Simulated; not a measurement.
In doubt: one-shot GW on d or f shells is unsure, so the values of those runs are not to be relied on.

G0W0 rungs for Cs2AgSbBr6 (Fm-3m).

The structure is cubic, space group Fm-3m (No. 225). The conventional cell has a = 11.379 Å, b = 11.379 Å, c = 11.379 Å, α = 90.00°, β = 90.00°, γ = 90.00°. Nearest to Cs lie 12 Br at 4.02 Å. Nearest to Ag lie 6 Br at 2.86 Å. Nearest to Sb lie 6 Br at 2.83 Å. Br has 1 Sb at 2.83 Å and 1 Ag at 2.86 Å and 4 Cs at 4.02 Å nearest. Farther neighbours and most contacts between anions are not listed.

```
Cs Ag Sb Br
1.0
     0.00000    5.68925    5.68925
     5.68925    0.00000    5.68925
     5.68925    5.68925    0.00000
Cs Ag Sb Br
2 1 1 6
Direct
  0.75000 0.75000 0.75000
  0.25000 0.25000 0.25000
  0.50000 0.50000 0.50000
  0.00000 0.00000 0.00000
  0.75155 0.24845 0.24845
  0.24845 0.24845 0.75155
  0.24845 0.75155 0.75155
  0.24845 0.75155 0.24845
  0.75155 0.24845 0.75155
  0.75155 0.75155 0.24845
```

The cell and positions are those that the Materials Project relaxed with its own functionals (PBE, PBE+U or r2SCAN), kept fixed. Spin-orbit coupling is left out unless a run names it.

Runs so far (start r2SCAN, hard PAW files, 4×4×4 mesh). Times are wall times on 1 × NVIDIA GB200 (shared by 2 runs) with 16 threads of Arm Neoverse V2, shared host, good to a factor of about two.

```
bands summed  cutoff (eV)  gap on the mesh (eV)     time
         794           90                 1.884     41 s
        1616          150                 1.973  1.8 min
        2997          230                 2.036  4.1 min
```

What should the next rung give, with 5322 bands and screening to 340 eV, and where is the limit?

The error falls about as one over the bands when the cutoff rises with them. A line through the two highest rungs given predicts 2.069 eV; the run gave 2.083 eV, close to it. The two highest rungs put the limit near 2.144 eV, the pair below near 2.110 eV; their difference is a rough measure of what is unsettled in bands and cutoff; the mesh is a separate error.

Gaps are over the mesh's points; an edge off the mesh would be missed. Limits: not at the basis limit; d shell near the gap, gap tends to lie low; no spin-orbit coupling.

[Paths, hosts, dates, memory and timing lines, banners, echoed tables and standing remarks are left out of the program output.]

[Logs are printed without paths, hosts, clocks, repeated set-up lines and the standing remarks that a program may print on its own settings, such as how far it seeks lower states.]

[Runs of the session that timed out or met a known fault of the program may be left out.]

[Cells called generated may have been cut or substituted from an entry of the Crystallography Open Database or the Materials Project.]

[Hosts, paths, dates, database ids (printed as entryN), source tags and the programs' standing remarks are cut or masked in the printed files.]
